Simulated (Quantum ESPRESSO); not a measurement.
# CuCl: band edges, effective masses and transport, part 3 of 5

Wanted: the gap, valleys, effective masses and constant-relaxation-time transport of CuCl.

Quantum ESPRESSO 7.5; DFT LDA, scalar-relativistic, plane waves, GBRV ultrasoft pseudopotentials.

So far, gap on the ground-state mesh (eV): step 2 (a first look on a coarse mesh) 0.391; step 3 (relaxation) 0.627. The relaxed cell has a = 5.202 Å (conventional setting).

## 4. Ground state

The self-consistent density of the unstrained cell, on which its band runs build.

scf.in reads:

```
&control
   calculation = 'scf'
   prefix = 'x'
   outdir = './tmp'
   pseudo_dir = './pseudo'
   tprnfor = .true.
   tstress = .true.
/
&system
   ibrav = 0
   nat = 2
   ntyp = 2
   ecutwfc = 45.0
   ecutrho = 270.0
   occupations = 'fixed'
   nbnd = 15
/
&electrons
   conv_thr = 1.0d-12
   mixing_beta = 0.7
   electron_maxstep = 100
/
ATOMIC_SPECIES
 Cu     63.5460  Cu.upf
 Cl     35.4500  Cl.upf
CELL_PARAMETERS angstrom
     1.839219735    1.061874009    3.003433251
    -1.839219735    1.061874009    3.003433251
     0.000000000   -2.123748019    3.003433250
ATOMIC_POSITIONS crystal
 Cu     0.991505092   0.991505092   0.991505092
 Cl     0.241505092   0.241505092   0.241505092
K_POINTS automatic
 12 12 12 0 0 0
```

Run with:

```
> OMP_NUM_THREADS=1 mpirun -n 4 pw.x -nk 4 -in scf.in > scf.out
```

The program printed:

```text
[banner, memory and clock lines left out]
Program PWSCF v.7.5

     Message from routine setup:
     using ibrav=0 with symmetry is DISCOURAGED, use correct ibrav instead

     G-vector sticks info

     bravais-lattice index     =            0
     lattice parameter (alat)  =       6.9512  a.u.
     unit-cell volume          =     237.5048 (a.u.)^3
     number of atoms/cell      =            2
     number of atomic types    =            2
     number of electrons       =        26.00
     number of Kohn-Sham states=           15
     kinetic-energy cutoff     =      45.0000  Ry
     charge density cutoff     =     270.0000  Ry
     scf convergence threshold =      1.0E-12
     mixing beta               =       0.7000
     number of iterations used =            8  plain     mixing
     Exchange-correlation=  SLA  PZ   NOGX NOGC
                           (   1   1   0   0   0   0   0)

     celldm(1)=   6.951243  celldm(2)=   0.000000  celldm(3)=   0.000000
     celldm(4)=   0.000000  celldm(5)=   0.000000  celldm(6)=   0.000000

     crystal axes: (cart. coord. in units of alat)
               a(1) = (   0.500000   0.288675   0.816497 )
               a(2) = (  -0.500000   0.288675   0.816497 )
               a(3) = (   0.000000  -0.577350   0.816497 )

     reciprocal axes: (cart. coord. in units 2 pi/alat)
               b(1) = (  1.000000  0.577350  0.408248 )
               b(2) = ( -1.000000  0.577350  0.408248 )
               b(3) = ( -0.000000 -1.154701  0.408248 )

     PseudoPot. # 1 for Cu read from file:
     ./pseudo/Cu.upf
     Pseudo is Ultrasoft + core correction, Zval = 19.0
     Using radial grid of  867 points,  6 beta functions with:
                l(1) =   0
                l(2) =   0
                l(3) =   1
                l(4) =   1
                l(5) =   2
                l(6) =   2
     Q(r) pseudized with  8 coefficients,  rinner =    1.150   1.150   1.150
                                                       1.150   1.150

     PseudoPot. # 2 for Cl read from file:
     ./pseudo/Cl.upf
     Pseudo is Ultrasoft + core correction, Zval =  7.0
     Using radial grid of  909 points,  6 beta functions with:
                l(1) =   0
                l(2) =   0
                l(3) =   1
                l(4) =   1
                l(5) =   2
                l(6) =   2
     Q(r) pseudized with  8 coefficients,  rinner =    1.300   1.300   1.300
                                                       1.300   1.300

     atomic species   valence    mass     pseudopotential
     Cu               19.00    63.54600     Cu( 1.00)
     Cl                7.00    35.45000     Cl( 1.00)

      6 Sym. Ops. (no inversion) found

   Cartesian axes

     site n.     atom                  positions (alat units)
         1        Cu     tau(   1) = (  -0.0000000  -0.0000000   2.4286816  )
         2        Cl     tau(   2) = (  -0.0000000  -0.0000000   0.5915642  )

     number of k points=   189

     Number of k-points >= 100: set verbosity='high' to print them.

     Dense  grid:    17933 G-vectors     FFT dimensions: (  40,  40,  40)

     Smooth grid:     9721 G-vectors     FFT dimensions: (  30,  30,  30)

     Initial potential from superposition of free atoms

     starting charge      25.0000, renormalised to      26.0000

     negative rho (up, down):  1.508E-02 0.000E+00
     Starting wfcs are   17 randomized atomic wfcs

     per-process dynamical memory:    34.1 Mb

     Self-consistent Calculation

     iteration #  1     ecut=    45.00 Ry     beta= 0.70
     Davidson diagonalization with overlap
     ethr =  1.00E-02,  avg # of iterations =  4.0

     negative rho (up, down):  1.374E-02 0.000E+00

     total energy              =    -436.11510095 Ry
     estimated scf accuracy    <       1.15841843 Ry

     iteration #  2     ecut=    45.00 Ry     beta= 0.70
     Davidson diagonalization with overlap
     ethr =  4.46E-03,  avg # of iterations =  3.9

     negative rho (up, down):  1.366E-02 0.000E+00

     total energy              =    -436.43300372 Ry
     estimated scf accuracy    <       3.89801636 Ry

     iteration #  3     ecut=    45.00 Ry     beta= 0.70
     Davidson diagonalization with overlap
     ethr =  4.46E-03,  avg # of iterations =  2.9

     negative rho (up, down):  1.377E-02 0.000E+00

     total energy              =    -436.86286693 Ry
     estimated scf accuracy    <       0.16461953 Ry

     iteration #  4     ecut=    45.00 Ry     beta= 0.70
     Davidson diagonalization with overlap
     ethr =  6.33E-04,  avg # of iterations =  2.5

     negative rho (up, down):  1.368E-02 0.000E+00

     total energy              =    -436.88797020 Ry
     estimated scf accuracy    <       0.01038073 Ry

     iteration #  5     ecut=    45.00 Ry     beta= 0.70
     Davidson diagonalization with overlap
     ethr =  3.99E-05,  avg # of iterations =  4.6

     negative rho (up, down):  1.356E-02 0.000E+00

     total energy              =    -436.89291856 Ry
     estimated scf accuracy    <       0.00045509 Ry

     iteration #  6     ecut=    45.00 Ry     beta= 0.70
     Davidson diagonalization with overlap
     ethr =  1.75E-06,  avg # of iterations =  5.0

     negative rho (up, down):  1.345E-02 0.000E+00

     total energy              =    -436.89305518 Ry
     estimated scf accuracy    <       0.00008166 Ry

     iteration #  7     ecut=    45.00 Ry     beta= 0.70
     Davidson diagonalization with overlap
     ethr =  3.14E-07,  avg # of iterations =  4.0

     negative rho (up, down):  1.343E-02 0.000E+00

     total energy              =    -436.89308305 Ry
     estimated scf accuracy    <       0.00004685 Ry

     iteration #  8     ecut=    45.00 Ry     beta= 0.70
     Davidson diagonalization with overlap
     ethr =  1.80E-07,  avg # of iterations =  1.1

     negative rho (up, down):  1.342E-02 0.000E+00

     total energy              =    -436.89308235 Ry
     estimated scf accuracy    <       0.00001095 Ry

     iteration #  9     ecut=    45.00 Ry     beta= 0.70
     Davidson diagonalization with overlap
     ethr =  4.21E-08,  avg # of iterations =  2.2

     negative rho (up, down):  1.342E-02 0.000E+00

     total energy              =    -436.89308442 Ry
     estimated scf accuracy    <       0.00000023 Ry

     iteration # 10     ecut=    45.00 Ry     beta= 0.70
     Davidson diagonalization with overlap
     ethr =  8.92E-10,  avg # of iterations =  6.8

     negative rho (up, down):  1.341E-02 0.000E+00

     total energy              =    -436.89308485 Ry
     estimated scf accuracy    <       0.00000037 Ry

     iteration # 11     ecut=    45.00 Ry     beta= 0.70
     Davidson diagonalization with overlap
     ethr =  8.92E-10,  avg # of iterations =  1.4

     negative rho (up, down):  1.340E-02 0.000E+00

     total energy              =    -436.89308481 Ry
     estimated scf accuracy    <       0.00000012 Ry

     iteration # 12     ecut=    45.00 Ry     beta= 0.70
     Davidson diagonalization with overlap
     ethr =  4.46E-10,  avg # of iterations =  3.9

     negative rho (up, down):  1.341E-02 0.000E+00

     total energy              =    -436.89308485 Ry
     estimated scf accuracy    <       0.00000002 Ry

     iteration # 13     ecut=    45.00 Ry     beta= 0.70
     Davidson diagonalization with overlap
     ethr =  5.85E-11,  avg # of iterations =  2.1

     negative rho (up, down):  1.341E-02 0.000E+00

     total energy              =    -436.89308485 Ry
     estimated scf accuracy    <          7.8E-09 Ry

     iteration # 14     ecut=    45.00 Ry     beta= 0.70
     Davidson diagonalization with overlap
     ethr =  3.00E-11,  avg # of iterations =  2.0

     negative rho (up, down):  1.341E-02 0.000E+00

     total energy              =    -436.89308485 Ry
     estimated scf accuracy    <          2.3E-09 Ry

     iteration # 15     ecut=    45.00 Ry     beta= 0.70
     Davidson diagonalization with overlap
     ethr =  8.72E-12,  avg # of iterations =  4.0

     negative rho (up, down):  1.341E-02 0.000E+00

     total energy              =    -436.89308485 Ry
     estimated scf accuracy    <          3.2E-10 Ry

     iteration # 16     ecut=    45.00 Ry     beta= 0.70
     Davidson diagonalization with overlap
     ethr =  1.22E-12,  avg # of iterations =  3.1

     negative rho (up, down):  1.341E-02 0.000E+00

     total energy              =    -436.89308485 Ry
     estimated scf accuracy    <          4.2E-11 Ry

     iteration # 17     ecut=    45.00 Ry     beta= 0.70
     Davidson diagonalization with overlap
     ethr =  1.61E-13,  avg # of iterations =  4.0

     negative rho (up, down):  1.341E-02 0.000E+00

     total energy              =    -436.89308485 Ry
     estimated scf accuracy    <          5.3E-12 Ry

     iteration # 18     ecut=    45.00 Ry     beta= 0.70
     Davidson diagonalization with overlap
     ethr =  1.00E-13,  avg # of iterations =  2.0

     negative rho (up, down):  1.341E-02 0.000E+00

     End of self-consistent calculation

     Number of k-points >= 100: set verbosity='high' to print the bands.

     highest occupied, lowest unoccupied level (ev):     8.4361    9.0628

!    total energy              =    -436.89308485 Ry
     estimated scf accuracy    <          3.1E-13 Ry

     The total energy is the sum of the following terms:
     one-electron contribution =    -373.76316842 Ry
     hartree contribution      =     197.58843851 Ry
     xc contribution           =     -47.79943939 Ry
     ewald contribution        =    -212.91891555 Ry

     convergence has been achieved in  18 iterations

     negative rho (up, down):  1.341E-02 0.000E+00

     Forces acting on atoms (cartesian axes, Ry/au):

     atom    1 type  1   force =    -0.00000000    0.00000000   -0.00000022
     atom    2 type  2   force =     0.00000000   -0.00000000    0.00000022

     Total force =     0.000000     Total SCF correction =     0.000000

     Computing stress (Cartesian axis) and pressure

     negative rho (up, down):  1.341E-02 0.000E+00
          total   stress  (Ry/bohr**3)                   (kbar)     P=        1.44
   0.00000981  -0.00000000  -0.00000000            1.44       -0.00       -0.00
   0.00000000   0.00000981  -0.00000000            0.00        1.44       -0.00
   0.00000000  -0.00000000   0.00000982            0.00       -0.00        1.45

     XML data file, charge density, pseudopotentials, collected wavefunctions
```

It took 20 s on 4 MPI ranks of Intel Xeon Platinum 8488C (Sapphire Rapids), shared host; peak memory 0.08 GiB; 81 s of CPU time.

Numbers from this step:

- pressure: 0.1443 GPa
- gap on the ground-state mesh: 0.6267 eV

At this level the gap is 0.63 eV on the k-mesh of the self-consistent run, which can miss the band edges.

## 5. Band mesh and path

A mesh of 22×22×22 points at fixed density shows where the extrema lie and feeds the interpolation.

nscf.in reads:

```
&control
  verbosity = 'high'
   calculation = 'nscf'
   prefix = 'x'
   outdir = './tmp'
   pseudo_dir = './pseudo'
/
&system
  nbnd = 21
   ibrav = 0
   nat = 2
   ntyp = 2
   ecutwfc = 45.0
   ecutrho = 270.0
   occupations = 'fixed'
/
&electrons
  diago_full_acc = .true.
  diago_thr_init = 1.0d-9
   conv_thr = 1.0d-12
   mixing_beta = 0.7
   electron_maxstep = 100
/
ATOMIC_SPECIES
 Cu     63.5460  Cu.upf
 Cl     35.4500  Cl.upf
CELL_PARAMETERS angstrom
     1.839219735    1.061874009    3.003433251
    -1.839219735    1.061874009    3.003433251
     0.000000000   -2.123748019    3.003433250
ATOMIC_POSITIONS crystal
 Cu     0.991505092   0.991505092   0.991505092
 Cl     0.241505092   0.241505092   0.241505092
K_POINTS automatic
 22 22 22 0 0 0
```

Run with:

```
> OMP_NUM_THREADS=1 mpirun -n 4 pw.x -nk 4 -in nscf.in > nscf.out
```

The program printed:

```text
[banner, memory and clock lines left out]
Program PWSCF v.7.5

     Atomic positions and unit cell read from directory:
     ./tmp/x.save/

     Message from routine setup:
     using ibrav=0 with symmetry is DISCOURAGED, use correct ibrav instead

     G-vector sticks info

     bravais-lattice index     =            0
     lattice parameter (alat)  =       6.9512  a.u.
     unit-cell volume          =     237.5048 (a.u.)^3
     number of atoms/cell      =            2
     number of atomic types    =            2
     number of electrons       =        26.00
     number of Kohn-Sham states=           21
     kinetic-energy cutoff     =      45.0000  Ry
     charge density cutoff     =     270.0000  Ry
     Exchange-correlation=  SLA  PZ   NOGX NOGC
                           (   1   1   0   0   0   0   0)

     celldm(1)=   6.951243  celldm(2)=   0.000000  celldm(3)=   0.000000
     celldm(4)=   0.000000  celldm(5)=   0.000000  celldm(6)=   0.000000

     crystal axes: (cart. coord. in units of alat)
               a(1) = (   0.500000   0.288675   0.816497 )
               a(2) = (  -0.500000   0.288675   0.816497 )
               a(3) = (   0.000000  -0.577350   0.816497 )

     reciprocal axes: (cart. coord. in units 2 pi/alat)
               b(1) = (  1.000000  0.577350  0.408248 )
               b(2) = ( -1.000000  0.577350  0.408248 )
               b(3) = (  0.000000 -1.154701  0.408248 )

     PseudoPot. # 1 for Cu read from file:
     ./pseudo/Cu.upf
     Pseudo is Ultrasoft + core correction, Zval = 19.0
     Using radial grid of  867 points,  6 beta functions with:
                l(1) =   0
                l(2) =   0
                l(3) =   1
                l(4) =   1
                l(5) =   2
                l(6) =   2
     Q(r) pseudized with  8 coefficients,  rinner =    1.150   1.150   1.150
                                                       1.150   1.150

     PseudoPot. # 2 for Cl read from file:
     ./pseudo/Cl.upf
     Pseudo is Ultrasoft + core correction, Zval =  7.0
     Using radial grid of  909 points,  6 beta functions with:
                l(1) =   0
                l(2) =   0
                l(3) =   1
                l(4) =   1
                l(5) =   2
                l(6) =   2
     Q(r) pseudized with  8 coefficients,  rinner =    1.300   1.300   1.300
                                                       1.300   1.300

     atomic species   valence    mass     pseudopotential
     Cu               19.00    63.54600     Cu( 1.00)
     Cl                7.00    35.45000     Cl( 1.00)

      6 Sym. Ops. (no inversion) found

   Cartesian axes

     site n.     atom                  positions (alat units)
         1        Cu     tau(   1) = (  -0.0000000  -0.0000000   2.4286816  )
         2        Cl     tau(   2) = (  -0.0000000  -0.0000000   0.5915642  )

   Crystallographic axes

     site n.     atom                  positions (cryst. coord.)
         1        Cu     tau(   1) = (  0.9915051  0.9915051  0.9915051  )
         2        Cl     tau(   2) = (  0.2415051  0.2415051  0.2415051  )

     number of k points=  1024
                       cart. coord. in units 2pi/alat
        k(    1) = (   0.0000000   0.0000000   0.0000000), wk =   0.0001878
        k(    2) = (   0.0000000  -0.0524864   0.0185567), wk =   0.0011270
        k(    3) = (   0.0000000  -0.1049728   0.0371135), wk =   0.0011270
        k(    4) = (   0.0000000  -0.1574592   0.0556702), wk =   0.0011270
        k(    5) = (   0.0000000  -0.2099456   0.0742270), wk =   0.0011270
        k(    6) = (   0.0000000  -0.2624319   0.0927837), wk =   0.0011270
        [...]

                       cryst. coord.
        k(    1) = (   0.0000000   0.0000000   0.0000000), wk =   0.0001878
        k(    2) = (   0.0000000   0.0000000   0.0454545), wk =   0.0011270
        k(    3) = (   0.0000000   0.0000000   0.0909091), wk =   0.0011270
        k(    4) = (  -0.0000000  -0.0000000   0.1363636), wk =   0.0011270
        k(    5) = (   0.0000000   0.0000000   0.1818182), wk =   0.0011270
        k(    6) = (  -0.0000000  -0.0000000   0.2272727), wk =   0.0011270
        [...]
[... output cut ...]
15  12.3691  13.5369  16.0446
    17.7359  19.2933  21.6343  22.8702  24.1077

          k =-0.2727 0.8923 0.0742 (  1206 PWs)   bands (ev):

  -102.2120 -60.1006 -60.1002 -60.1001  -8.3073   1.4396   2.5637   2.9490
     6.2147   6.4793   6.6827   7.0367   7.3142  12.5300  13.5860  16.0060
    17.9607  19.3164  21.8833  22.5584  23.8002

          k =-0.2727 0.8398 0.0928 (  1205 PWs)   bands (ev):

  -102.2120 -60.1006 -60.1003 -60.1001  -8.2785   1.4870   2.4674   2.9126
     6.2125   6.3987   6.6856   6.9669   7.3167  12.7555  13.6867  15.9471
    17.7385  19.6302  21.9788  22.5459  23.3752

          k =-0.2727 0.7873 0.1113 (  1210 PWs)   bands (ev):

  -102.2120 -60.1006 -60.1003 -60.1002  -8.2588   1.5660   2.3472   2.8826
     6.1947   6.3533   6.6757   6.9392   7.3210  12.9907  13.8374  15.9375
    17.2172  20.0489  21.9745  22.6324  23.0344

          k =-0.2727 0.7348 0.1299 (  1207 PWs)   bands (ev):

  -102.2120 -60.1006 -60.1004 -60.1002  -8.2500   1.6691   2.2083   2.8711
     6.1690   6.3460   6.6658   6.9355   7.3313  13.1963  13.9917  15.9836
    16.6831  20.2502  21.9546  22.4671  23.1857

     [... levels at further points cut ...]
          k =-0.0000 0.0000-0.6124 (  1194 PWs)   bands (ev):

  -102.2120 -60.1007 -60.0999 -60.0999  -8.4522   1.0866   3.0588   3.0588
     6.5284   6.5284   6.6007   7.6799   7.6799  11.3705  15.4641  15.4641
    15.6337  20.7032  21.3945  21.3945  23.5028

     highest occupied, lowest unoccupied level (ev):     8.4361    9.0628

     XML data file, pseudopotentials, collected wavefunctions
```

The job ended after 61 s (4 MPI ranks; peak memory 0.08 GiB).

Numbers from this step:

* gap on the band mesh: 0.6267 eV

[end of part 3 of 5]

[Launcher and loader lines and one remark on files are left out of these logs.]

[Logs are printed without paths, hosts, clocks, repeated set-up lines and the standing remarks that a program may print on its own settings, such as how far it seeks lower states.]

[Hosts, paths, dates, database ids (printed as entryN), source tags and the programs' standing remarks are cut or masked in the printed files.]
